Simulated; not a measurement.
## Charge state +1 of V_Ca in CaO (Fm-3m)

One charge state (+1) of a vacancy in CaO (Fm-3m), run in a cell of 54 host atoms with 1 Ca taken out.

Method: plane-wave PAW DFT, r2SCAN; relaxation and single points of a defect supercell at fixed charge in a uniform background.

## 1. Starting point

The cell holds 53 atoms: 26 Ca and 27 O. Its edges and angles: a = 10.020 Å, b = 10.020 Å, c = 10.020 Å, α = 60.0°, β = 60.0°, γ = 60.0°. It derives from CaO (space group Fm-3m). Nearest the centre at fractional (0.667, 0.667, 0.333): O28 at 2.36 Å, O32 at 2.36 Å, O44 at 2.36 Å, O34 at 2.36 Å, O50 at 2.36 Å, O46 at 2.36 Å, Ca15 at 3.34 Å, Ca39 at 3.34 Å. The cell carries charge +1.

Screening for the image-charge correction: ε∞ = 3.85, ε0 = 16.67, computed on the host (DFPT, PBEsol, on the r2SCAN cell), and a cell off the functional's own equilibrium shifts the ionic part.

The relaxed host is scaled by −1.5 % along all axes; the dielectric constants are those of the unstrained host.

The cell's shortest repeat is 10.0 Å.

Spin is on, and the cell's moment is fixed at 1 μB.

## 2. Geometry, r2SCAN

Each atom starts 0.05 Å or so off its site in a random direction: a symmetric start keeps its symmetry, and would miss off-centre moves and Jahn–Teller distortions. Forces are taken at one point at (¼, ¼, ¼). The cell holds 1 electron fewer than the neutral one, with a uniform background that keeps it neutral on the whole. The electron count is odd, so at least one spin is unpaired; this run locks the moment at 1 μB.

A first try with fixed occupations did not converge (175 cycles in all, 7.7 min). This run has a Fermi–Dirac width of 0.01 eV.

File qp1_M1.relax_smeared/input.yaml:

```yaml
crystal:
  lattice:
    - [0.0, 7.085181, 7.085181]
    - [7.085181, 0.0, 7.085181]
    - [7.085181, 7.085181, 0.0]
  atoms:
    - { symbol: Ca, position: [0.0, 0.0, 0.0] }
    - { symbol: O, position: [0.16666667, 0.16666667, 0.16666667] }
    - { symbol: Ca, position: [0.0, 0.0, 0.33333333] }
    - { symbol: O, position: [0.16666667, 0.16666667, 0.5] }
    - { symbol: Ca, position: [0.0, 0.0, 0.66666667] }
    - { symbol: O, position: [0.16666667, 0.16666667, 0.83333333] }
    - { symbol: Ca, position: [0.0, 0.33333333, 0.0] }
    - { symbol: O, position: [0.16666667, 0.5, 0.16666667] }
    - { symbol: Ca, position: [0.0, 0.33333333, 0.33333333] }
    - { symbol: O, position: [0.16666667, 0.5, 0.5] }
    - { symbol: Ca, position: [0.0, 0.33333333, 0.66666667] }
    - { symbol: O, position: [0.16666667, 0.5, 0.83333333] }
    - { symbol: Ca, position: [0.0, 0.66666667, 0.0] }
    - { symbol: O, position: [0.16666667, 0.83333333, 0.16666667] }
    - { symbol: Ca, position: [0.0, 0.66666667, 0.33333333] }
    - { symbol: O, position: [0.16666667, 0.83333333, 0.5] }
    - { symbol: Ca, position: [0.0, 0.66666667, 0.66666667] }
    - { symbol: O, position: [0.16666667, 0.83333333, 0.83333333] }
    - { symbol: Ca, position: [0.33333333, 0.0, 0.0] }
    - { symbol: O, position: [0.5, 0.16666667, 0.16666667] }
    - { symbol: Ca, position: [0.33333333, 0.0, 0.33333333] }
    - { symbol: O, position: [0.5, 0.16666667, 0.5] }
    - { symbol: Ca, position: [0.33333333, 0.0, 0.66666667] }
    - { symbol: O, position: [0.5, 0.16666667, 0.83333333] }
    - { symbol: Ca, position: [0.33333333, 0.33333333, 0.0] }
    - { symbol: O, position: [0.5, 0.5, 0.16666667] }
    - { symbol: Ca, position: [0.33333333, 0.33333333, 0.33333333] }
    - { symbol: O, position: [0.5, 0.5, 0.5] }
    - { symbol: Ca, position: [0.33333333, 0.33333333, 0.66666667] }
    - { symbol: O, position: [0.5, 0.5, 0.83333333] }
    - { symbol: Ca, position: [0.33333333, 0.66666667, 0.0] }
    - { symbol: O, position: [0.5, 0.83333333, 0.16666667] }
    - { symbol: Ca, position: [0.33333333, 0.66666667, 0.33333333] }
    - { symbol: O, position: [0.5, 0.83333333, 0.5] }
    - { symbol: Ca, position: [0.33333333, 0.66666667, 0.66666667] }
    - { symbol: O, position: [0.5, 0.83333333, 0.83333333] }
    - { symbol: Ca, position: [0.66666667, 0.0, 0.0] }
    - { symbol: O, position: [0.83333333, 0.16666667, 0.16666667] }
    - { symbol: Ca, position: [0.66666667, 0.0, 0.33333333] }
    - { symbol: O, position: [0.83333333, 0.16666667, 0.5] }
    - { symbol: Ca, position: [0.66666667, 0.0, 0.66666667] }
    - { symbol: O, position: [0.83333333, 0.16666667, 0.83333333] }
    - { symbol: Ca, position: [0.66666667, 0.33333333, 0.0] }
    - { symbol: O, position: [0.83333333, 0.5, 0.16666667] }
    - { symbol: Ca, position: [0.66666667, 0.33333333, 0.33333333] }
    - { symbol: O, position: [0.83333333, 0.5, 0.5] }
    - { symbol: Ca, position: [0.66666667, 0.33333333, 0.66666667] }
    - { symbol: O, position: [0.83333333, 0.5, 0.83333333] }
    - { symbol: Ca, position: [0.66666667, 0.66666667, 0.0] }
    - { symbol: O, position: [0.83333333, 0.83333333, 0.16666667] }
    - { symbol: O, position: [0.83333333, 0.83333333, 0.5] }
    - { symbol: Ca, position: [0.66666667, 0.66666667, 0.66666667] }
    - { symbol: O, position: [0.83333333, 0.83333333, 0.83333333] }
  host:
    repeats: [3, 3, 3]
    atoms:
      - { symbol: Ca, position: [0.0, 0.0, 0.0] }
      - { symbol: O, position: [0.5, 0.5, 0.5] }
total_charge: 1
basis:
  ecutwfc: 500
  xc_grid: 2
hamiltonian:
  xc: r2scan
  pseudopotentials: { kind: paw, paw: { folder: soft_1 } }
kpoints:
  mp_grid: { grid: [1, 1, 1], shift: [0.25, 0.25, 0.25] }
magnetization:
  spin_polarized: true
  initial_magnetization: 1
  spin_locking: { lock_magnetization: hard }
scf:
  occupations: { method: fermi_dirac, width: 0.01 }
  max_iter: 60
output:
  forces: true
  charged_corrections:
    epsilon: 3.85
    static_epsilon: 16.67
    defect_position: [0.666667, 0.666667, 0.333333]
relax:
  f_tol: 0.02
  max_steps: 80
  random_displacement: { amplitude: 0.05, seed: 3789 }
checkpoint:
  write: "../qp1_M1.relax_smeared.run"
  compress: false
  write_wavefunctions: true
  write_every: 100000
```

The run is started by

```bash
dft run input.yaml --threads 4 --pin off --max-ram 15073MiB --backend cpu --events-out ev --progress --plain --runs-dir out
```

Numbers of over 12 decimals in the logs are rounded to 6 here.

The log of the run:

```text
[... repeated set-up lines and file paths are left out, and long positions are rounded to six places ...]
Warning: This run holds its total moment fixed (magnetization.spin_locking.lock_magnetization: hard) and mixes its density by anderson or broyden (scf.mixing.algorithm, typed or taken by auto). [...]
Engine: dft, aarch64-unknown-linux-gnu
Pseudopotentials: kind: paw
Pseudopotential: Ca, paw, valence charge 10, recommended cutoff 500 eV (meta_gga), soft_1/Ca.paw
Pseudopotential: O, paw, valence charge 6, recommended cutoff 500 eV (meta_gga), soft_1/O.paw
Functional definition: r2SCAN
  parameter k0 = 0.174
  parameter k1 = 0.065
  parameter a1 = 4.9479
  exchange = r2scan_x(k0 = k0, k1 = k1, a1 = a1)
  correlation = r2scan_c
Crystal: 53 atoms, lattice volume = 711.349 Å³
Basis set: ecut = 500 eV, 18149 PW (Γ), exchange–correlation on 150×150×150 points (8 copies of the dense FFT grid, shifted against one another)
Bands: 264, of which v1, the nominal top of the filled ones, is band 211 counted from 1 (210 counted from 0)
Symmetry: 1 space group operations
k-points: 1
Non-local potential: Ca, projectors of the file, l = 0: 3, l = 1: 2, l = 2: 2
Non-local potential: O, projectors of the file, l = 0: 2, l = 1: 2, l = 2: 1
PAW form: soft (Blöchl's): semilocal exchange-correlation on the pseudo side does not see the compensation charge
PAW frozen core: Ca, regenerated for the run's functional (the file was generated under x = pbe(κ = 0.804, μ = 0.219515), c = pbe(β = 0.066725))
PAW frozen core: O, regenerated for the run's functional (the file was generated under x = pbe(κ = 0.804, μ = 0.219515), c = pbe(β = 0.066725))
PAW one-centre angular grid: Ca, 302 points (default); XC on 160 Gauss nodes
PAW one-centre angular grid: O, 302 points (default); XC on 160 Gauss nodes
Initial density: superposition of atomic densities (chi_scale 0.1, normalization cell, long waves kept (reshape's long-wave potential 0.27 eV rms))
Starting moments: Σ|m| = 1 μB on 53 of 53 sites
Initial wavefunctions: pseudopotential atomic-orbital guess
Functional: x = r2scan, c = r2scan; τ floored in thin density (d = 2e-4 eV/Å³)
SCF iter   1: F=—  HF=-62824.397397 eV  |F-HF|=—  |Δ(HF+E_count)|=         —  Δρ=5.10e-2 (↑4.69e-2 ↓5.10e-2)  dr2=7.89e1  dr2_τ=4.94e-1  dr2_m=1.90e-1  M=1.000 μB ∫|m|=1.077 μB  β_m=1.20  ethr=3.10e-3  ⟨swp⟩=7.0  Hψ=2246  notcnv=0  defer=86
preconditioner: auto → Resta (q_TF=auto, 2.500 Å⁻¹)  ε∞=3.3  [insulator: Δε(μ)=0.201 eV  Ē_g=17.787 eV  σ=0.010 eV  W_gap=1.00  n_scr=168 (ndim 8)  ℏωp=26.7 eV  f_vac=0.001  D(μ)=0.01/eV (n_scr^D=0)  ε∞_Penn≈3.3]
spin=Collinear: Resta preconditioning applied to the charge; magnetization (m = ρ↑ − ρ↓) channel mixes plain (no charge-response kernel on spin).
SCF iter   2: F=—  HF=-62816.307015 eV  |F-HF|=—  |Δ(HF+E_count)|=    8.09e0  Δρ=3.03e-2 (↑2.93e-2 ↓3.03e-2)  dr2=3.26e1  dr2_τ=5.14e-1  dr2_m=2.03e-1  M=1.000 μB ∫|m|=1.412 μB  β_m=1.20  ethr=3.10e-3  ⟨swp⟩=4.0  Hψ=1262  notcnv=0  defer=92  κ⁻¹=1.0e0(r=1)
SCF iter   3: F=—  HF=-62814.836086 eV  |F-HF|=—  |Δ(HF+E_count)|=    1.47e0  Δρ=2.30e-2 (↑2.27e-2 ↓2.30e-2)  dr2=1.83e1  dr2_τ=2.70e-1  dr2_m=9.34e-2  M=1.000 μB ∫|m|=1.387 μB  β_m=1.20  ethr=3.10e-3  ⟨swp⟩=2.0  Hψ=836  notcnv=0  defer=92  κ⁻¹=3.0e-1(r=2)
SCF iter   4: F=—  HF=-62814.781700 eV  |F-HF|=—  |Δ(HF+E_count)|=   5.44e-2  Δρ=2.33e-2 (↑2.33e-2 ↓2.29e-2)  dr2=2.05e1  dr2_τ=2.61e-1  dr2_m=9.18e-2  M=1.000 μB ∫|m|=1.466 μB  β_m=1.20  ethr=3.10e-3  ⟨swp⟩=2.0  Hψ=571  notcnv=0  defer=92  κ⁻¹=1.8e-1(r=3)
SCF iter   5: F=—  HF=-62814.239469 eV  |F-HF|=—  |Δ(HF+E_count)|=   5.42e-1  Δρ=1.44e-2 (↑1.42e-2 ↓1.44e-2)  dr2=6.54e0  dr2_τ=6.14e-2  dr2_m=1.26e-1  M=1.000 μB ∫|m|=2.272 μB  β_m=1.20  ethr=3.10e-3  ⟨swp⟩=2.0  Hψ=545  notcnv=0  defer=92  κ⁻¹=2.5e-2(r=4)
SCF iter   6: F=—  HF=-62814.220746 eV  |F-HF|=—  |Δ(HF+E_count)|=   1.87e-2  Δρ=1.01e-2 (↑1.01e-2 ↓1.01e-2)  dr2=3.02e0  dr2_τ=4.65e-2  dr2_m=9.89e-2  M=1.000 μB ∫|m|=2.073 μB  β_m=1.20  ethr=1.55e-3  ⟨swp⟩=2.0  Hψ=546  notcnv=0  defer=92  κ⁻¹=1.2e-2(r=5)
SCF iter   7: F=—  HF=-62814.716939 eV  |F-HF|=—  |Δ(HF+E_count)|=   4.96e-1  Δρ=1.86e-2 (↑7.46e-3 ↓1.86e-2)  dr2=4.65e0  dr2_τ=7.47e-2  dr2_m=5.21e-1  M=1.000 μB ∫|m|=2.805 μB  β_m=1.20  ethr=7.18e-4  ⟨swp⟩=2.5  Hψ=741  notcnv=0  defer=92  κ⁻¹=7.7e-3(r=6)
SCF iter   8: F=—  HF=-62814.781941 eV  |F-HF|=—  |Δ(HF+E_count)|=   6.50e-2  Δρ=1.55e-2 (↑8.79e-3 ↓1.55e-2)  dr2=3.93e0  dr2_τ=5.56e-2  dr2_m=3.71e-1  M=1.000 μB ∫|m|=2.951 μB  β_m=1.20  ethr=7.18e-4  ⟨swp⟩=1.5  Hψ=604  notcnv=0  defer=92  κ⁻¹=2.4e-3(r=7)
SCF iter   9: F=—  HF=-62814.875143 eV  |F-HF|=—  |Δ(HF+E_count)|=   9.32e-2  Δρ=1.02e-2 (↑1.02e-2 ↓8.90e-3)  dr2=2.87e0  dr2_τ=3.15e-2  dr2_m=1.25e-1  M=1.000 μB ∫|m|=3.103 μB  β_m=1.20  ethr=7.18e-4  ⟨swp⟩=2.5  Hψ=664  notcnv=0  defer=92  κ⁻¹=9.5e-4(r=8)
SCF iter  10: F=—  HF=-62814.975719 eV  |F-HF|=—  |Δ(HF+E_count)|=   1.01e-1  Δρ=9.73e-3 (↑9.73e-3 ↓8.27e-3)  dr2=2.56e0  dr2_τ=2.65e-2  dr2_m=1.12e-1  M=1.000 μB ∫|m|=3.122 μB  β_m=1.20  ethr=6.81e-4  ⟨swp⟩=2.0  Hψ=700  notcnv=0  defer=92  κ⁻¹=1.1e-3(r=8)
SCF iter  11: F=—  HF=-62814.978948 eV  |F-HF|=—  |Δ(HF+E_count)|=   3.23e-3  Δρ=1.30e-2 (↑6.59e-3 ↓1.30e-2)  dr2=3.09e0  dr2_τ=3.34e-2  dr2_m=2.21e-1  M=1.000 μB ∫|m|=3.229 μB  β_m=1.20  ethr=6.07e-4  ⟨swp⟩=2.5  Hψ=725  notcnv=0  defer=92  κ⁻¹=8.8e-4(r=8)
SCF iter  12: F=—  HF=-62815.018421 eV  |F-HF|=—  |Δ(HF+E_count)|=   3.95e-2  Δρ=1.62e-2 (↑5.94e-3 ↓1.62e-2)  dr2=4.29e0  dr2_τ=4.86e-2  dr2_m=3.34e-1  M=1.000 μB ∫|m|=3.241 μB  β_m=1.20  ethr=6.07e-4  ⟨swp⟩=2.0  Hψ=524  notcnv=0  defer=92  κ⁻¹=1.1e-3(r=8)
SCF iter  13: F=—  HF=-62814.959290 eV  |F-HF|=—  |Δ(HF+E_count)|=   5.91e-2  Δρ=1.14e-2 (↑6.43e-3 ↓1.14e-2)  dr2=2.55e0  dr2_τ=2.84e-2  dr2_m=1.78e-1  M=1.000 μB ∫|m|=3.156 μB  β_m=1.20  ethr=6.07e-4  ⟨swp⟩=2.0  Hψ=631  notcnv=0  defer=92  κ⁻¹=3.0e-3(r=8)
SCF iter  14: F=—  HF=-62814.790291 eV  |F-HF|=—  |Δ(HF+E_count)|=   1.69e-1  Δρ=5.95e-3 (↑5.95e-3 ↓4.86e-3)  dr2=9.42e-1  dr2_τ=7.96e-3  dr2_m=4.15e-2  M=1.000 μB ∫|m|=2.938 μB  β_m=1.20  ethr=6.05e-4  ⟨swp⟩=3.0  Hψ=622  notcnv=0  defer=92  κ⁻¹=3.3e-3(r=8)
SCF iter  15: F=—  HF=-62814.758083 eV  |F-HF|=—  |Δ(HF+E_count)|=   3.22e-2  Δρ=8.81e-3 (↑4.14e-3 ↓8.81e-3)  dr2=1.06e0  dr2_τ=1.66e-2  dr2_m=1.26e-1  M=1.000 μB ∫|m|=2.976 μB  β_m=1.20  ethr=2.24e-4  ⟨swp⟩=3.0  Hψ=836  notcnv=0  defer=92  κ⁻¹=7.7e-3(r=8)
[...]
SCF iter   5: F=—  HF=-62816.146726 eV  |F-HF|=—  |Δ(HF+E_count)|=   1.32e-5  Δρ=1.00e-4 (↑4.28e-5 ↓1.00e-4)  dr2=1.67e-4  dr2_τ=2.34e-6  dr2_m=1.38e-5  M=1.000 μB ∫|m|=2.446 μB  β_m=1.20  ethr=1.86e-7  ⟨swp⟩=1.5  Hψ=437  notcnv=0  defer=92  κ⁻¹=3.9e-4(r=4)
SCF iter   6: F=—  HF=-62816.146692 eV  |F-HF|=—  |Δ(HF+E_count)|=   3.47e-5  Δρ=2.62e-5 (↑1.77e-5 ↓2.62e-5)  dr2=1.08e-5  dr2_τ=3.09e-7  dr2_m=7.29e-7  M=1.000 μB ∫|m|=2.446 μB  β_m=1.20  ethr=3.97e-8  ⟨swp⟩=2.0  Hψ=672  notcnv=0  defer=92  κ⁻¹=1.6e-4(r=5)
SCF iter   7: F=—  HF=-62816.145908 eV  |F-HF|=—  |Δ(HF+E_count)|=   7.84e-4  Δρ=1.81e-5 (↑1.08e-5 ↓1.81e-5)  dr2=4.68e-6  dr2_τ=1.02e-7  dr2_m=3.11e-7  M=1.000 μB ∫|m|=2.446 μB  β_m=1.20  ethr=2.56e-9  ⟨swp⟩=2.0  Hψ=525  notcnv=0  defer=92  κ⁻¹=4.8e-5(r=6)
SCF iter   8: F=—  HF=-62816.145908 eV  |F-HF|=—  |Δ(HF+E_count)|=   1.47e-7  Δρ=9.13e-6 (↑6.33e-6 ↓9.13e-6)  dr2=1.26e-6  dr2_τ=2.71e-8  dr2_m=7.06e-8  M=1.000 μB ∫|m|=2.446 μB  β_m=1.20  ethr=1.11e-9  ⟨swp⟩=2.0  Hψ=570  notcnv=0  defer=92  κ⁻¹=6.5e-6(r=7)
SCF iter   9: F=—  HF=-62816.145908 eV  |F-HF|=—  |Δ(HF+E_count)|=   4.21e-8  Δρ=5.86e-6 (↑4.05e-6 ↓5.86e-6)  dr2=4.66e-7  dr2_τ=1.31e-8  dr2_m=3.67e-8  M=1.000 μB ∫|m|=2.446 μB  β_m=1.20  ethr=2.99e-10  ⟨swp⟩=2.0  Hψ=590  notcnv=0  defer=92  κ⁻¹=5.3e-6(r=8)
SCF iter  10: F=—  HF=-62816.145908 eV  |F-HF|=—  |Δ(HF+E_count)|=   6.06e-8  Δρ=2.82e-6 (↑1.98e-6 ↓2.82e-6)  dr2=1.08e-7  dr2_τ=2.50e-9  dr2_m=6.65e-9  M=1.000 μB ∫|m|=2.446 μB  β_m=1.20  ethr=1.11e-10  ⟨swp⟩=2.0  Hψ=625  notcnv=0  defer=92  κ⁻¹=1.4e-5(r=8)
SCF iter  11: F=-62816.145908 eV  HF=-62816.145908 eV  |F-HF|=6.48e-9  |Δ(HF+E_count)|=   2.94e-8  Δρ=1.19e-6 (↑1.11e-6 ↓1.19e-6)  dr2=1.93e-8  dr2_τ=5.83e-10  dr2_m=7.94e-10  M=1.000 μB ∫|m|=2.446 μB  ethr=2.38e-11  ⟨swp⟩=3.0  Hψ=1051  notcnv=0
SCF 11 converged in 11 iterations: F = -62816.145908 eV  dr2 = 1.93e-8
relax step  11: F+E_penalty+E_count = -62816.14590802 eV  Δ(F+E_penalty+E_count) = -4.442e-4 eV  max|allowed force component| = 1.118e-2 eV/Å  Δτ_max = 0.0038 Å  (11 SCF iters, accepted)
NSCF: frozen V_eff on 1 k-points
the band table was solved once a step of the walk had ended and its energy, with any forces and stress, was formed, with the checks that follow a solve (2262 applications of the Hamiltonian). They found nothing against the state; [...]
iter 1 solved again at ethr=4.63e-12 eV; its pass at ethr=3.10e-3 eV (dr2=1.95e-8 eV) is discarded
SCF iter   1: F=—  HF=-62816.145908 eV  |F-HF|=—  |Δ(HF+E_count)|=         —  Δρ=1.19e-6 (↑1.11e-6 ↓1.19e-6)  dr2=1.93e-8  dr2_τ=5.83e-10  dr2_m=7.98e-10  M=1.000 μB ∫|m|=2.446 μB  β_m=1.20  ethr=4.63e-12  ⟨swp⟩=1.0  Hψ=1468  notcnv=0
SCF iter   2: F=-62816.145908 eV  HF=-62816.145908 eV  |F-HF|=6.43e-9  |Δ(HF+E_count)|=   4.85e-9  Δρ=8.59e-7 (↑8.47e-7 ↓8.59e-7)  dr2=9.64e-9  dr2_τ=3.04e-10  dr2_m=3.65e-10  M=1.000 μB ∫|m|=2.446 μB  ethr=4.58e-12  ⟨swp⟩=2.0  Hψ=905  notcnv=0
SCF 12 converged in 2 iterations: F = -62816.145908 eV  dr2 = 9.64e-9
NSCF: frozen V_eff on 1 k-points
the band table was solved once a step of the walk had ended and its energy, with any forces and stress, was formed, with the checks that follow a solve (1759 applications of the Hamiltonian). They found nothing against the state; [...]
SCF converged after 2 iterations
Stability not checked: this state was not tested for a lower state beside it, because the mixer in use, unlike msr1, does not test its closes by its own steps (another_mixer; see scf.mixing.algorithm and scf.lower_state_search)
Magnetization: 1.0000 μB (211.0000 up, 210.0000 down)
Absolute magnetization: 2.4757 μB (∫|ρ↑−ρ↓|, with the PAW one-centre terms)
Spin contamination: 0.7306 ħ² per cell (⟨S²⟩ above its minimum at these occupations)
Per-site moments (μB) at R_I (Å): [(0.00222857, 0.919399), (-0.00844548, 0.973672), (0.000426471, 0.973672), [... 50 left out ...]
Free energy (F): -62816.145908 eV
Harris-Foulkes:  -62816.145908 eV  (|F-HF|=6.43e-9)
Internal energy: -62816.141468 eV  (E = F + TS)
E sigma→0 (E₀):  -62816.143688 eV
Entropy (-TS):   -0.004440 eV (-0.084 meV/atom)
Fermi energy:    7.328829 (↑ 7.324845, ↓ 7.393954) eV
--- Per-component energies (eV) ---
  E_band       = -2881.101689
  E_kinetic    = 11283.130613
  E_local      = -23881.927616  (includes V_loc(G=0)·N_el)
  E_nonlocal   = 3731.641578
  E_hartree    = 8028.687939
  E_xc         = -5271.958181
  E_vxc        = -7507.966597  (∫ρ·V_xc dr)
  E_paw        = -27097.260333  (= ΣΔE_a)
  E_vpaw       = -3024.266482  (= ΣTr[D̂ρ^β])
  E_aug_tail   = 0.007504  (compensation charges beyond the density's cutoff)
  E_vtau       = 460.903791  (kinetic-family band-sum trace: ∫τ·v_τ [+ j·A + Jᵃ·Aᵃ] dr)
  E_ewald      = -29601.863256
  E_core_change = -6.599714  (= ΣΔE_core)
  E_smearing   = -0.004440  (= −TS)
  E_closure    = -0.000000  (closes the sum)
  E_deformation_potential = 19.605419  (in the stress; not in F)
  Σ components = -62816.145908   (vs F -62816.145908, Δ=0.00e0)
--- Forces (eV/Å), atoms counted from 1 ---
  atom   1  Ca     0.00701349    -0.00915036    -0.00532668
  atom   2  O      0.00753523     0.00658294    -0.00247640
  [... 25 atoms left out ...]
  atom  28  O     -0.00080469    -0.00139898    -0.00168079
  [... 3 atoms left out ...]
  atom  32  O     -0.00069669    -0.00165336    -0.00138232
  [... 1 atom left out ...]
  atom  34  O     -0.00140065     0.00261662     0.00263502
  atom  35  Ca    -0.00714270     0.00323045    -0.00182611
  [... 8 atoms left out ...]
  atom  44  O     -0.00034622     0.00197759     0.00209749
  atom  45  Ca     0.00246307     0.00208408    -0.00312314
  atom  46  O     -0.00184641     0.00219864     0.00156874
  atom  47  Ca    -0.00186700     0.00709214    -0.00131130
  [... 2 atoms left out ...]
  atom  50  O     -0.00199040     0.00149137     0.00226874
  [... 1 atom left out ...]
  atom  52  Ca     0.00584565    -0.00107424    -0.00159039
  [... 1 atom left out ...]
  max |Σ_I F_I| component: 3.02e-2 eV/Å
--- Charged-cell corrections in eV (Makov–Payne, q = +1.000 e, ε = 16.670) ---
  F (periodic)     = -62816.145908  (uncorrected; the corrections below are reported, never added to it)
  E_corr1          = +0.139743  (monopole, q²α_M/2εL)
  F Makov-Payne    = -62816.006165  (F + E_corr1; no measured alignment; for a localised charge, not one spread in a band: unchecked)
  no potential alignment in this run, which stands beside a crystal: run the host's input off dft write-host-input, and read the two finished runs by dft place-levels (neither reads a slab, a wire or a sheet, whose cell leaves a vacuum)
--- Band table (eV) ---
  k-point 0 ↑: bands = ["-31.2970", "-31.2522", "-31.2254", "-31.2247", [... 256 left out ...] "16.2363", "16.2398", "16.2449", "16.3122"]
  k-point 0 ↓: bands = ["-31.2978", "-31.2526", "-31.2264", "-31.2260", [... 256 left out ...] "16.2388", "16.2498", "16.2500", "16.3139"]
--- Relaxed structure (11 steps of the walk, 11 accepted, 0 SCFs on fresh bases) ---
  F+E_penalty+E_count = -62816.14590802 eV   max|allowed force component| = 1.118e-2 eV/Å
  atoms:
    - { symbol: Ca, position: [0.002238, 0.000654, -0.001332] }
    - { symbol: O, position: [0.167473, 0.166172, 0.166447] }
    [... 25 atoms left out ...]
    - { symbol: O, position: [0.490357, 0.488965, 0.510249] }
    [... 3 atoms left out ...]
    - { symbol: O, position: [0.490360, 0.843541, 0.155671] }
    [... 1 atom left out ...]
    - { symbol: O, position: [0.490208, 0.843681, 0.510385] }
    - { symbol: Ca, position: [0.339571, 0.666447, 0.661115] }
    [... 8 atoms left out ...]
    - { symbol: O, position: [0.844796, 0.488908, 0.155614] }
    - { symbol: Ca, position: [0.667894, 0.337911, 0.332870] }
    - { symbol: O, position: [0.844662, 0.488989, 0.510356] }
    - { symbol: Ca, position: [0.667527, 0.337824, 0.661395] }
    [... 2 atoms left out ...]
    - { symbol: O, position: [0.844660, 0.843654, 0.155693] }
    [... 1 atom left out ...]
    - { symbol: Ca, position: [0.667329, 0.666278, 0.661248] }
    [... 1 atom left out ...]
```

Run time: 9.1 min. Hardware: 4 threads of Arm Neoverse V2, shared host; peak memory 3 GiB.

(Continued in part 2 of 2.)

[Logs are printed without paths, hosts, clocks, repeated set-up lines and the standing remarks that a program may print on its own settings, such as how far it seeks lower states.]

[Hosts, paths, dates, database ids (printed as entryN), source tags and the programs' standing remarks are cut or masked in the printed files.]

[A defect's name tells the site on which it was built; relaxed atoms can leave that site.]

[For some hosts the program warned that the k-mesh of the response run may be too coarse for force constants and the static dielectric constant; such warnings are not shown here.]
